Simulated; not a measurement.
## Vibrations at H_i in Cs2S (Pnma)

Which modes are local to H_i in Cs2S (Pnma), and how do they shift with mass?

Program: an electronic-structure code. Level of theory: plane-wave PAW DFT, LDA; finite-displacement force constants among the atoms nearest to a defect, the others at rest. Results are calculated unless marked as measured.

## (1) Starting point

The cell holds 49 atoms: 32 Cs, 16 S and 1 H. Its edges and angles: a = 14.036 Å, b = 14.036 Å, c = 14.036 Å, α = 108.1°, β = 136.6°, γ = 87.9°. It derives from Cs2S (space group Pnma). Nearest the centre at fractional (0.257, 0.485, 0.478): S38 at 1.22 Å, H49 at 1.35 Å, Cs21 at 2.12 Å, Cs3 at 3.50 Å, Cs1 at 3.51 Å, Cs10 at 3.66 Å, Cs12 at 3.67 Å, S45 at 3.83 Å. The cell carries charge +1.

The cell's shortest repeat is 10.4 Å.

## (2) Vibrational modes, charge +1

Forces under small displacements give the force constants. A mode that lives on the defect needs only the atoms around it, at up to six displacements each.

The 5 atoms nearest to the defect's light atom are displaced in turn, the others stay at rest.

phon.qp1/input.yaml reads:

```yaml
crystal:
  lattice:
    - [-8.24282101, 5.18628887, 10.1080325]
    - [8.24282101, -5.18628887, 10.1080325]
    - [8.24282101, 5.18628887, -10.1080325]
  atoms:
    - { symbol: Cs, position: [0.01136329944, 0.38908802179, 0.0830979269] }
    - { symbol: Cs, position: [0.0387641809, 0.90045144822, 0.6132426661] }
    - { symbol: Cs, position: [0.55477531732, 0.38907104512, 0.62647433805] }
    - { symbol: Cs, position: [0.53589524333, 0.90041336278, 0.11038589153] }
    - { symbol: Cs, position: [0.45812332609, 0.10054194281, 0.89119539814] }
    - { symbol: Cs, position: [0.46825441867, 0.60610906422, 0.38640835691] }
    - { symbol: Cs, position: [0.95904434353, 0.09839171519, 0.3878905326] }
    - { symbol: Cs, position: [0.96006246505, 0.60119711829, 0.88991931756] }
    - { symbol: Cs, position: [0.45550155226, 0.07467462134, 0.35703921446] }
    - { symbol: Cs, position: [0.46843313456, 0.57244293188, 0.87511598534] }
    - { symbol: Cs, position: [0.9662931401, 0.07472153393, 0.86777114757] }
    - { symbol: Cs, position: [0.9461317737, 0.57240057521, 0.35283138907] }
    - { symbol: Cs, position: [0.03409545489, 0.42713675036, 0.64169721708] }
    - { symbol: Cs, position: [0.0423423661, 0.9365807433, 0.14293129579] }
    - { symbol: Cs, position: [0.53334075103, 0.42650915103, 0.14203905075] }
    - { symbol: Cs, position: [0.54066760576, 0.93300131203, 0.64085430644] }
    - { symbol: Cs, position: [0.33784300254, 0.14277605457, 0.55635877198] }
    - { symbol: Cs, position: [0.33358923923, 0.64197248539, 0.04890168349] }
    - { symbol: Cs, position: [0.83505856929, 0.14270268713, 0.05346735861] }
    - { symbol: Cs, position: [0.84182124487, 0.64207084691, 0.55723092228] }
    - { symbol: Cs, position: [0.15228621512, 0.36233618659, 0.4588066167] }
    - { symbol: Cs, position: [0.16023110682, 0.85419235112, 0.94267981761] }
    - { symbol: Cs, position: [0.65716203672, 0.35912140601, 0.95070549245] }
    - { symbol: Cs, position: [0.66109263725, 0.86211122533, 0.44972357836] }
    - { symbol: Cs, position: [0.15992625735, 0.21431441934, 0.80598039519] }
    - { symbol: Cs, position: [0.15796986572, 0.71554243735, 0.29671817704] }
    - { symbol: Cs, position: [0.65702753318, 0.21428302569, 0.30311691697] }
    - { symbol: Cs, position: [0.66743311755, 0.71555865498, 0.80612746967] }
    - { symbol: Cs, position: [0.33840143489, 0.29002184418, 0.20036350494] }
    - { symbol: Cs, position: [0.33822886603, 0.78177694604, 0.69227106646] }
    - { symbol: Cs, position: [0.83913733257, 0.28199513125, 0.69156340943] }
    - { symbol: Cs, position: [0.83633069618, 0.79008158578, 0.20251855526] }
    - { symbol: S, position: [0.17865941792, 0.43799794207, 0.00573738645] }
    - { symbol: S, position: [0.18364739571, 0.93244130377, 0.50461930134] }
    - { symbol: S, position: [0.68099991842, 0.43802032796, 0.50804664451] }
    - { symbol: S, position: [0.67655543875, 0.9324189622, -0.00245280959] }
    - { symbol: S, position: [0.31417202339, 0.06506284249, 0.99961449846] }
    - { symbol: S, position: [0.31578969129, 0.55694892331, 0.48973060473] }
    - { symbol: S, position: [0.81786798333, 0.06322070172, 0.49408521694] }
    - { symbol: S, position: [0.81567998078, 0.5683538148, 1.00118581786] }
    - { symbol: S, position: [0.31695554988, 0.32066034929, 0.75862404186] }
    - { symbol: S, position: [0.31539329285, 0.82430343609, 0.25221720837] }
    - { symbol: S, position: [0.81076532597, 0.32054980456, 0.25239872949] }
    - { symbol: S, position: [0.82083558168, 0.82443822662, 0.75771004162] }
    - { symbol: S, position: [0.18529849454, 0.19816774105, 0.26154500475] }
    - { symbol: S, position: [0.18267609178, 0.67427853367, 0.74033873823] }
    - { symbol: S, position: [0.68354101241, 0.18422741194, 0.74924829202] }
    - { symbol: S, position: [0.67738618566, 0.67743581186, 0.24886628165] }
    - { symbol: H, position: [0.29530709178, 0.45750975243, 0.41092356474] }
  host:
    repeats: [1, 1, 1]
    atoms:
      - { symbol: Cs, position: [0.03741268, 0.39768655, 0.11027387] }
      - { symbol: Cs, position: [0.03741268, 0.89768655, 0.61027387] }
      # ... 46 more atoms of the perfect host
total_charge: 1
basis:
  ecutwfc: 520
  xc_grid: 2
hamiltonian:
  xc: lda
kpoints:
  mp_grid: { grid: [1, 1, 1] }
scf:
  occupations: { method: fermi_dirac, width: 0.01 }
  max_iter: 80
output: {}
checkpoint:
  read: "../qp1.relax_smeared.run"
  write: "../phon.qp1.run"
  compress: false
  write_wavefunctions: false
  write_every: 100000
phonons:
  supercell: [1, 1, 1]
  displaced_sites: [0, 2, 20, 37, 48]
```

The run is started by

```sh
> dft run input.yaml --threads 4 --pin off --max-ram 7536MiB --backend cpu --events-out ev --progress --plain --runs-dir out
```

Numbers of over 12 decimals in the logs are rounded to 6 here.

Output:

```text
[... repeated set-up lines and file paths are left out, and long positions are rounded to six places ...]
Engine: dft, x86_64-unknown-linux-gnu
Pseudopotentials: kind: paw
Pseudopotential: Cs, paw, valence charge 9, recommended cutoff 420 eV (normal), Cs.paw
Pseudopotential: S, paw, valence charge 6, recommended cutoff 420 eV (normal), S.paw
Pseudopotential: H, paw, valence charge 1, recommended cutoff 420 eV (normal), H.paw
Functional definition: SPW92
  exchange = slater_x
  correlation = pw_c
Crystal: 49 atoms, lattice volume = 1728.459 Å³
Basis set: ecut = 520 eV, 46561 PW (Γ), exchange–correlation on 216×216×216 points (8 copies of the dense FFT grid, shifted against one another)
Bands: 241, of which v1, the nominal top of the filled ones, is band 192 counted from 1 (191 counted from 0)
Symmetry: 1 space group operations
k-points: 1
Non-local potential: Cs, projectors of the file, l = 0: 3, l = 1: 2, l = 2: 2, l = 3: 2
Non-local potential: S, projectors of the file, l = 0: 2, l = 1: 2, l = 2: 2
Non-local potential: H, projectors of the file, l = 0: 2, l = 1: 1
PAW form: soft (Blöchl's): semilocal exchange-correlation on the pseudo side does not see the compensation charge
PAW frozen core: Cs, regenerated for the run's functional, and the local potential with it (the file was generated under x = pbe(κ = 0.804, μ = 0.219515), c = pbe(β = 0.066725))
PAW frozen core: S, regenerated for the run's functional, and the local potential with it (the file was generated under x = pbe(κ = 0.804, μ = 0.219515), c = pbe(β = 0.066725))
PAW one-centre angular grid: Cs, 194 points (default); XC on 64 Gauss nodes
PAW one-centre angular grid: S, 110 points (default); XC on 64 Gauss nodes
PAW one-centre angular grid: H, 110 points (default); XC on 64 Gauss nodes
Initial density: read from a saved state, or passed on in memory by an earlier SCF of this step, an earlier step, the calling program or the single point that the run made first
Initial wavefunctions: those read from a saved state, or passed on in memory by an earlier step or the calling program
Functional: x = slater, c = lda
iter 1 solved again at ethr=6.21e-12 eV; its pass at ethr=3.10e-3 eV (dr2=2.38e-8 eV) is discarded
SCF iter   1: F=—  HF=-190144.549226 eV  |F-HF|=—  |Δ(HF+E_count)|=         —  Δρ=9.23e-7  dr2=2.39e-8  ethr=6.21e-12  ⟨swp⟩=3.0  Hψ=676  notcnv=0
preconditioner: auto → Resta (q_TF=auto, 2.123 Å⁻¹)  ε∞=3.6  [insulator: Δε(μ)=2.147 eV  Ē_g=9.826 eV  σ=0.010 eV  W_gap=1.00  n_scr=284 (ndim 8)  ℏωp=16.0 eV  f_vac=0.000  D(μ)=0.00/eV (n_scr^D=0)  ε∞_Penn≈3.6]
SCF iter   2: F=—  HF=-190144.549226 eV  |F-HF|=—  |Δ(HF+E_count)|=  7.86e-10  Δρ=5.19e-7  dr2=8.06e-9  ethr=6.21e-12  ⟨swp⟩=2.0  Hψ=288  notcnv=0
SCF iter   3: F=—  HF=-190144.549226 eV  |F-HF|=—  |Δ(HF+E_count)|=  6.11e-10  Δρ=1.82e-7  dr2=1.22e-9  ethr=2.10e-12  ⟨swp⟩=2.0  Hψ=370  notcnv=0
SCF iter   4: F=-190144.549226 eV  HF=-190144.549226 eV  |F-HF|=2.91e-11  |Δ(HF+E_count)|=  1.16e-10  Δρ=3.63e-8  dr2=2.71e-11  ethr=1.00e-12  ⟨swp⟩=4.0  Hψ=918  notcnv=0
SCF 1 converged in 4 iterations: F = -190144.549226 eV  dr2 = 2.71e-11
[...]
SCF 2 converged in 7 iterations: F = -190144.549222 eV  dr2 = 2.25e-12
[...]
SCF 3 converged in 4 iterations: F = -190144.549220 eV  dr2 = 6.31e-13
[...]
SCF 4 converged in 7 iterations: F = -190144.549218 eV  dr2 = 1.47e-12
[...]
SCF 5 converged in 4 iterations: F = -190144.549222 eV  dr2 = 6.58e-13
[...]
SCF 6 converged in 7 iterations: F = -190144.549223 eV  dr2 = 1.51e-12
[...]
SCF 7 converged in 4 iterations: F = -190144.549219 eV  dr2 = 6.79e-13
[...]
SCF 8 converged in 7 iterations: F = -190144.549219 eV  dr2 = 2.17e-12
[...]
SCF 9 converged in 4 iterations: F = -190144.549220 eV  dr2 = 6.53e-13
[...]
SCF 10 converged in 7 iterations: F = -190144.549217 eV  dr2 = 1.56e-12
[...]
SCF 11 converged in 4 iterations: F = -190144.549217 eV  dr2 = 7.27e-13
[...]
SCF 12 converged in 7 iterations: F = -190144.549215 eV  dr2 = 1.72e-12
[...]
SCF 13 converged in 3 iterations: F = -190144.549217 eV  dr2 = 5.62e-12
[...]
SCF 14 converged in 8 iterations: F = -190144.549169 eV  dr2 = 7.53e-13
[...]
SCF 27 converged in 4 iterations: F = -190144.549219 eV  dr2 = 6.35e-13
[...]
SCF 28 converged in 7 iterations: F = -190144.549218 eV  dr2 = 1.24e-12
[...]
SCF 29 converged in 4 iterations: F = -190144.549222 eV  dr2 = 5.68e-13
[...]
SCF 30 converged in 7 iterations: F = -190144.549223 eV  dr2 = 1.40e-12
[...]
SCF 31 converged in 4 iterations: F = -190144.549218 eV  dr2 = 6.96e-13
SCF converged after 4 iterations
Free energy (F): -190144.549226 eV
Harris-Foulkes:  -190144.549226 eV  (|F-HF|=2.91e-11)
Internal energy: -190144.549226 eV  (E = F + TS)
E sigma→0 (E₀):  -190144.549226 eV
Fermi energy:    6.819102 eV
--- Per-component energies (eV) ---
  E_band       = -1087.236939
  E_kinetic    = 6329.553335
  E_local      = -8018.236906  (includes V_loc(G=0)·N_el)
  E_nonlocal   = 1515.575192
  E_hartree    = 2714.017689
  E_xc         = -7112.685528
  E_vxc        = -5512.085596  (∫ρ·V_xc dr)
  E_paw        = -165994.531152  (= ΣΔE_a)
  E_vpaw       = -830.078087  (= ΣTr[D̂ρ^β])
  E_aug_tail   = -0.000282  (compensation charges beyond the density's cutoff)
  E_ewald      = -19589.350535
  E_core_change = 11.108961  (= ΣΔE_core)
  E_smearing   = -0.000000  (= −TS)
  E_closure    = 0.000000  (closes the sum)
  E_deformation_potential = 13.676452  (in the stress; not in F)
  Σ components = -190144.549226   (vs F -190144.549226, Δ=0.00e0)
--- Forces (eV/Å), atoms counted from 1 ---
  atom   1  Cs     0.00037192    -0.00087841     0.00089763
  atom   2  Cs    -0.00048457     0.00042840     0.00017046
  atom   3  Cs     0.00082058    -0.00091264     0.00107263
  [... 6 atoms left out ...]
  atom  10  Cs    -0.00047387    -0.00154201     0.00026966
  [... 1 atom left out ...]
  atom  12  Cs    -0.00026517     0.00058949     0.00008661
  [... 8 atoms left out ...]
  atom  21  Cs    -0.00033058    -0.00001235    -0.00032293
  [... 6 atoms left out ...]
  atom  28  Cs    -0.00019961     0.00065545    -0.00240494
  [... 1 atom left out ...]
  atom  30  Cs    -0.00007133     0.00012157    -0.00165161
  [... 7 atoms left out ...]
  atom  38  S     -0.00067051     0.00023599    -0.00367626
  [... 6 atoms left out ...]
  atom  45  S      0.00088452    -0.00015397    -0.00222412
  [... 3 atoms left out ...]
  atom  49  H      0.00233348     0.00016503     0.00327308
  max |Σ_I F_I| component: 1.30e-6 eV/Å
--- Band table (eV) ---
  k-point 0: bands = ["-15.8111", "-15.7461", "-15.6957", "-15.6800", [... 233 left out ...] "10.1677", "10.2018", "10.2284", "10.2307"]
--- Phonons: 30 displaced members + reference (amplitude 0.0025 Å, Σ member SCF iterations 164) ---
  symmetry images taken by strict's conditions (phonons.symmetry_images: auto; settled by no image being taken that strict refuses)
  force constants formed among 5 of 49 sites (Cs 0, Cs 2, Cs 20, S 37, H 48); the other 44 at rest. The modes move the named sites alone.
  the frequencies, the zero-point energy and the sums are of the block with the acoustic sum rule laid on its rows. Row sums over every site: 6.5e-5 eV/Å² at the most
  transpose residual: 1.6e-4 eV/Å²
  largest component of a force at the reference: 3.7e-3 eV/Å on a named site, 4.4e-3 eV/Å on a site at rest
  frequencies among the named sites at Γ of the cell (cm⁻¹): 47.71 48.63 52.18 58.05 60.38 60.43 64.67 70.75 74.94 99.68 112.74 152.30 378.20 467.67 2469.08
  unstable modes among the named sites: 0
  frequencies as built, with no sum rule (cm⁻¹): 47.71 48.63 52.18 58.05 60.38 60.43 64.67 70.75 74.94 99.68 112.74 152.30 378.19 467.67 2469.08
  zero-point energy: 0.261446 eV/cell   skipped modes (ω ≤ 0): 0
  not written: the harmonic force-constant file, the file of eigenvectors (these modes' are written with the force constants), the density of states and the dispersion, which are of every site
```

Elapsed: 2.5 min, on 4 threads of Intel Xeon 6975P-C (Granite Rapids), shared host; peak memory 2.2 GiB; 9.2 min of CPU time.

Reading the cycles: dr2 is the Hartree energy of the density residual (eV), the measure of convergence; HF is the Harris–Foulkes estimate of the energy, which meets the free energy F at convergence.

Frequencies (cm⁻¹): 48, 49, 52, 58, 60, 60, 65, 71, 75, 100, 113, 152, 378, 468, 2469.

The highest modes, neighbours within 0.3 cm⁻¹ together, with the atoms that hold the largest share of the mass-weighted motion:

```tsv
mode (cm⁻¹)	modes	mostly on	share
2469	1	H49	0.97
468	1	H49	1.00
378	1	H49	0.98
152	1	S38	0.89
113	1	S38	0.99
100	1	S38	0.94
75	1	Cs21	0.96
71	1	Cs21	0.81
65	1	3 Cs atoms	1.00
60	2	3 Cs atoms	0.99
58	1	3 Cs atoms	0.94
```

Displacements in the mode at 2469 cm⁻¹, the longest set to 1:

```tsv
atom	x	y	z
H49	0.96	0.00	0.30
S38	-0.03	0.00	-0.01
```

The same force constants with one atom's mass changed (harmonic; one of equivalent atoms and modes; a selection: the three modes with most weight on each atom were tried, and rows pass where the shift fits the atom's share). 0.113 u is the muon, whose zero-point motion makes the harmonic value poor.

```tsv
atom	mass (u)	new mass (u)	mode (cm⁻¹)	with the new mass (cm⁻¹)	old over new
H49	1.008	0.113	2469	7259	0.340
H49	1.008	0.113	468	1392	0.336
H49	1.008	0.113	378	1118	0.338
H49	1.008	2.014	2469	1774	1.392
H49	1.008	2.014	468	332	1.411
H49	1.008	2.014	378	270	1.398
H49	1.008	3.016	2469	1471	1.678
H49	1.008	3.016	468	271	1.723
H49	1.008	3.016	378	224	1.688
S38	32.060	33.968	152	148	1.026
S38	32.060	33.968	113	110	1.028
S38	32.060	33.968	100	97	1.028
```

## (3) Summary of results

```json
{"atoms displaced": "5", "highest modes": "2469, 468, 378, 152 cm⁻¹", "highest mode lies on": "H49, share 0.97"}
```

What this shows: The highest mode among the displaced atoms lies at 2469 cm⁻¹, with a share of 0.97 on H49. More than 3 % above the host's highest zone-centre mode (216 cm⁻¹, from a linear-response run of the host's unit cell, which may be at another functional or a lower cutoff, so it is good to some per cent) lie 2469 cm⁻¹ (H49), 468 cm⁻¹ (H49), 378 cm⁻¹ (H49). A mode above the host's spectrum can't spread into the crystal, and holding atoms can only lower the highest mode, so that one is local unless the host has higher modes off the zone centre. In the relaxed cell the nearest neighbours of H49 are S38 at 1.37 Å, Cs1 at 2.98 Å and Cs3 at 2.98 Å. Deuterium moves the 2469 cm⁻¹ mode to 1774 cm⁻¹, a ratio of 1.392 against √2 = 1.414 for a hydrogen on a fixed wall. These values are harmonic: anharmonicity lowers a free stretch of hydrogen by some per cent, and for hydrogen in a short hydrogen bond or a bridge it is much larger. Limits: harmonic modes at zero temperature, the far atoms held, one cell of 49 atoms sampled at the zone centre, and LDA's own bond lengths, which move frequencies by a few per cent.

[Logs are printed without paths, hosts, clocks, repeated set-up lines and the standing remarks that a program may print on its own settings, such as how far it seeks lower states.]

[Hosts, paths, dates, database ids (printed as entryN), source tags and the programs' standing remarks are cut or masked in the printed files.]

[For some hosts the program warned that the k-mesh of the response run may be too coarse for force constants and the static dielectric constant; such warnings are not shown here.]
